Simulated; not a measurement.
# SiC (F-43m): O_C-V_Si, q = 0, part 3 of 3

How does the lattice of SiC (F-43m) respond to O_C-V_Si at charge 0, and which states lie at the filling edge? The model is a cell of 64 host atoms with 1 site emptied and 1 O put on a site of the host.

Plane-wave PAW DFT, LDA; relaxation and single points of a defect supercell.

So far. Step 3 (Single point): Under LDA at the first k-point of a 2×2×2 shifted mesh, the highest filled state is spin up, spread over 6 of 63 atoms, and the lowest empty one, 0.66 eV above it, is spin down, spread over 6 of 63 atoms.

**4. A twin run**

Level of this step: plane-wave PAW DFT, LDA; relaxation of a defect supercell at fixed charge, one choice changed.

The first relaxation is repeated from another random start, with a change in its input.

Input file q0_M2.try0/input.yaml:

```yaml
crystal:
  lattice:
    - [8.65794604, 0.0, 0.0]
    - [0.0, 0.0, -8.65794604]
    - [0.0, 8.65794604, 0.0]
  atoms:
    - { symbol: Si, position: [0.0, 0.0, 0.0] }
    - { symbol: Si, position: [0.0, 0.25, 0.25] }
[... 5 atom lines left out ...]
    - { symbol: O, position: [0.375, 0.375, 0.375] }
[... 3 atom lines left out ...]
    - { symbol: Si, position: [0.25, 0.25, 0.5] }
[... 6 atom lines left out ...]
    - { symbol: Si, position: [0.25, 0.5, 0.25] }
[... 3 atom lines left out ...]
    - { symbol: C, position: [0.375, 0.625, 0.125] }
[... 4 atom lines left out ...]
    - { symbol: Si, position: [0.25, 0.75, 0.5] }
[... 2 atom lines left out ...]
    - { symbol: C, position: [0.375, 0.625, 0.625] }
[... 2 atom lines left out ...]
    - { symbol: Si, position: [0.5, 0.25, 0.25] }
[... 7 atom lines left out ...]
    - { symbol: Si, position: [0.5, 0.25, 0.75] }
[... 1 atom line left out ...]
    - { symbol: Si, position: [0.75, 0.25, 0.5] }
[... 1 atom line left out ...]
    - { symbol: C, position: [0.625, 0.375, 0.625] }
[... 3 atom lines left out ...]
    - { symbol: Si, position: [0.5, 0.75, 0.25] }
[... 2 atom lines left out ...]
    - { symbol: C, position: [0.625, 0.625, 0.375] }
[... 9 atom lines left out ...]
    - { symbol: C, position: [0.875, 0.875, 0.875] }
  host:
    repeats: [2, 2, 2]
    atoms:
      - { symbol: Si, position: [0.0, 0.0, 0.0] }
      - { symbol: Si, position: [0.0, 0.5, 0.5] }
      # ... 6 more atoms of the perfect host
basis:
  ecutwfc: 420
  xc_grid: 2
hamiltonian:
  xc: lda
kpoints:
  mp_grid: { grid: [1, 1, 1] }
magnetization:
  spin_polarized: true
  initial_magnetization: 2
  spin_locking: { lock_magnetization: hard }
scf:
  occupations: { method: fermi_dirac, width: 0.01 }
  max_iter: 80
output:
  forces: true
  charged_corrections:
    epsilon: 7.06
    static_epsilon: 10.43
    defect_position: [0.4375, 0.4375, 0.4375]
relax:
  f_tol: 0.01
  max_steps: 40
  random_displacement: { amplitude: 0.2, seed: 4405 }
```

Started as:

```
$ dft run input.yaml --threads 4 --pin off --max-ram 9420MiB --backend cpu --events-out ev --progress --plain --runs-dir out
```

Numbers of over 12 decimals in the logs are rounded to 6 here.

What it wrote:

```text
[...]
Crystal: 63 atoms, lattice volume = 649.000 Å³
Basis set: ecut = 420 eV, 12797 PW (Γ), exchange–correlation on 120×120×120 points (8 copies of the dense FFT grid, shifted against one another)
Bands: 191, of which v1, the nominal top of the filled ones, is band 127 counted from 1 (126 counted from 0)
Symmetry: 1 space group operations
k-points: 1
[...]
Starting moments: Σ|m| = 2 μB on 63 of 63 sites
[...]
SCF iter   1: F=—  HF=-27012.520205 eV  |F-HF|=—  |Δ(HF+E_count)|=         —  Δρ=9.78e-2 (↑9.10e-2 ↓9.78e-2)  dr2=3.64e2  dr2_m=4.05e-1  M=2.000 μB ∫|m|=2.003 μB  β_m=0.30  ethr=3.10e-3  ⟨swp⟩=6.0  Hψ=1754  notcnv=0  defer=60
[...]
SCF iter  14: F=-26930.461951 eV  HF=-26930.461951 eV  |F-HF|=2.18e-8  |Δ(HF+E_count)|=   1.43e-8  Δρ=1.46e-6 (↑1.33e-6 ↓1.46e-6)  dr2=3.15e-8  dr2_m=6.12e-9  M=2.000 μB ∫|m|=2.134 μB  ethr=9.67e-11  ⟨swp⟩=3.0  Hψ=897  notcnv=0
SCF 1 converged in 14 iterations: F = -26930.461951 eV  dr2 = 3.15e-8
[...]
relax step   1: F+E_penalty+E_count = -26930.46195142 eV  Δ(F+E_penalty+E_count) = +0.000e0 eV  max|allowed force component| = 1.090e1 eV/Å  Δτ_max = 0.0000 Å  (14 SCF iters, dr2 threshold 2.50e-6 eV, accepted)
[...]
relax step   2: F+E_penalty+E_count = -26954.57146759 eV  Δ(F+E_penalty+E_count) = -2.411e1 eV  max|allowed force component| = 5.972e0 eV/Å  Δτ_max = 0.1977 Å  (7 SCF iters, dr2 threshold 1.00e-4 eV, accepted)
[...]
relax step   5: F+E_penalty+E_count = -26965.40816616 eV  Δ(F+E_penalty+E_count) = -8.403e-4 eV  max|allowed force component| = 1.239e-2 eV/Å  Δτ_max = 0.0041 Å  (6 SCF iters, dr2 threshold 1.36e-7 eV, accepted)
[...]
relax step   6: F+E_penalty+E_count = -26965.40820041 eV  Δ(F+E_penalty+E_count) = -3.425e-5 eV  max|allowed force component| = 1.071e-3 eV/Å  Δτ_max = 0.0010 Å  (5 SCF iters, accepted)
NSCF: frozen V_eff on 1 k-points
[...]
SCF converged after 5 iterations
Magnetization: 2.0000 μB (128.0000 up, 126.0000 down)
Absolute magnetization: 2.1182 μB (∫|ρ↑−ρ↓|, with the PAW one-centre terms)
[...]
Per-site moments (μB) at R_I (Å): [(7.147534492637639e-5, 0.770829), (-0.00026877, 0.769166), (-0.000268814, 0.769163), [... 60 left out ...]
Free energy (F): -26965.408200 eV
[...]
Internal energy: -26965.408200 eV  (E = F + TS)
E sigma→0 (E₀):  -26965.408200 eV
Fermi energy:    10.182679 (↑ 10.183237, ↓ 9.860746) eV
[...]
--- Forces (eV/Å), atoms counted from 1 ---
  atom   1  Si     0.00007561    -0.00001631    -0.00017140
  atom   2  Si    -0.00005059     0.00006672    -0.00019723
  [... 5 atoms left out ...]
  atom   8  O      0.00056060    -0.00043868     0.00045016
  [... 3 atoms left out ...]
  atom  12  Si     0.00048831     0.00012097     0.00001098
  [... 6 atoms left out ...]
  atom  19  Si     0.00011655     0.00011537     0.00006689
  [... 1 atom left out ...]
  atom  21  C      0.00041163    -0.00019379    -0.00004409
  [... 9 atoms left out ...]
  atom  31  C     -0.00107143     0.00016317    -0.00023480
  [... 2 atoms left out ...]
  atom  34  Si    -0.00016961     0.00062755    -0.00036493
  [... 7 atoms left out ...]
  atom  42  Si    -0.00072134    -0.00033448    -0.00019296
  [... 3 atoms left out ...]
  atom  46  C      0.00061300     0.00036249     0.00025100
  [... 3 atoms left out ...]
  atom  50  Si     0.00006643     0.00025768     0.00038705
[...]
atom  53  C     -0.00014302    -0.00046878    -0.00034272
[...]
max |Σ_I F_I| component: 2.76e-5 eV/Å
--- Band table (eV) ---
[...]
--- Relaxed structure (6 steps of the walk, 6 accepted, 0 SCFs on fresh bases) ---
  F+E_penalty+E_count = -26965.40820041 eV   max|allowed force component| = 1.071e-3 eV/Å
  atoms:
    - { symbol: Si, position: [-0.000443, 0.001266, -0.000689] }
    - { symbol: Si, position: [-0.001622, 0.251292, 0.249337] }
[...]
- { symbol: O, position: [0.354679, 0.356397, 0.354440] }
[...]
- { symbol: Si, position: [0.246312, 0.248024, 0.499304] }
[...]
- { symbol: Si, position: [0.246312, 0.501261, 0.246067] }
    [... 1 atom left out ...]
    - { symbol: C, position: [0.127654, 0.623083, 0.374753] }
[...]
- { symbol: C, position: [0.365168, 0.637816, 0.635859] }
[...]
- { symbol: Si, position: [0.499551, 0.248020, 0.246065] }
[...]
- { symbol: Si, position: [0.500043, 0.254490, 0.747816] }
    [... 3 atoms left out ...]
    - { symbol: C, position: [0.636110, 0.366864, 0.635865] }
    [... 3 atoms left out ...]
    - { symbol: Si, position: [0.500041, 0.749772, 0.252535] }
    [... 2 atoms left out ...]
    - { symbol: C, position: [0.636117, 0.637823, 0.364907] }
    [... 10 atoms left out ...]
```

Run time: 33 s. Hardware: 4 threads of Arm Neoverse V1, shared host; peak memory 0.94 GiB.

The change under test: another random start. Keys that steer the run, such as step limits, occupations and the start, can differ too, as the input shows.

Relaxation path:

| step | energy less that of the first step (eV) | largest force component (eV/Å) |
| --- | --- | --- |
| 1 | 0.0000 | 10.9024 |
| 2 | -24.1095 | 5.9722 |
| 3 | -34.9073 | 0.2389 |
| 4 | -34.9454 | 0.0467 |
| 5 | -34.9462 | 0.0124 |
| 6 | -34.9462 | 0.0011 |

The atoms that moved most (Å, from the sites as typed, ahead of the random displacement, the mean shift of all atoms taken out):

| atom | dx | dy | dz | length |
| --- | --- | --- | --- | --- |
| O8 | -0.172 | -0.172 | 0.172 | 0.298 |
| C53 | 0.100 | -0.082 | -0.100 | 0.163 |
| C46 | 0.100 | 0.100 | 0.082 | 0.163 |
| C31 | -0.082 | 0.100 | -0.100 | 0.163 |
| Si34 | 0.000 | -0.028 | 0.028 | 0.040 |
| Si19 | -0.028 | -0.028 | 0.000 | 0.040 |
| Si12 | -0.028 | 0.000 | 0.028 | 0.040 |
| C15 | 0.004 | -0.028 | -0.027 | 0.039 |

With the change (another random start) the relaxation ends 0.000 eV below the first, level with it.

From the caveats of place-levels on the LDA run of this state at a 2×2×2 shifted mesh, each cut to its opening words:

- charge 0 (2 μB): its displacements don't fall off away from the defect: farther atoms stand 0.01 Å off the host's places
- charge 0 (2 μB): it set out from the moments of a save, which an earlier run chose

The relaxation ends 555 meV an atom lower than the displaced start, with a largest force component of 0.0011 eV/Å.

**5. Summary of results**

* charge: 0
* total moment: 2.00 μB, locked in the input
* energy gained in the first finished relaxation of this state as set up: 3.10 eV, from the randomly displaced start
* largest displacement from the ideal sites: 0.30 Å
* atoms nearest to the centre: O 1.24, Si 2.39, Si 2.40, Si 2.40, C 2.51, C 2.51, C 2.52 Å
* highest filled state at the first k-point: spin up, spread over 6 of 63 atoms
* lowest empty state at the first k-point: 0.66 eV above it, spin down, spread over 6 of 63 atoms

What this shows: At charge 0 the cell relaxes by 3.10 eV from its start (a figure that depends in part on that start) in its first finished relaxation; after the last one (LDA) atoms stand up to 0.30 Å from the ideal sites; at the first k-point the highest filled state is spread over 6 of 63 atoms and the lowest empty one lies 0.66 eV above it. place-levels (LDA) holds charge 0 at 2 μB. The energy fell by 3.097 eV from the randomly displaced start; against the sites as typed, O8 ends farthest off, by 0.30 Å, once the mean shift is taken out. With the change (another random start) the relaxation ends 0.000 eV below the first, level with it. Limits: the images are only 8.7 Å apart; LDA makes the gap too small and tends to spread out bound carriers; force components of up to 0.23 eV/Å remain in a run at the final settings.

[Logs are printed without paths, hosts, clocks, repeated set-up lines and the standing remarks that a program may print on its own settings, such as how far it seeks lower states.]

[Hosts, paths, dates, database ids (printed as entryN), source tags and the programs' standing remarks are cut or masked in the printed files.]

[A defect's name tells the site on which it was built; relaxed atoms can leave that site.]

[For some hosts the program warned that the k-mesh of the response run may be too coarse for force constants and the static dielectric constant; such warnings are not shown here.]
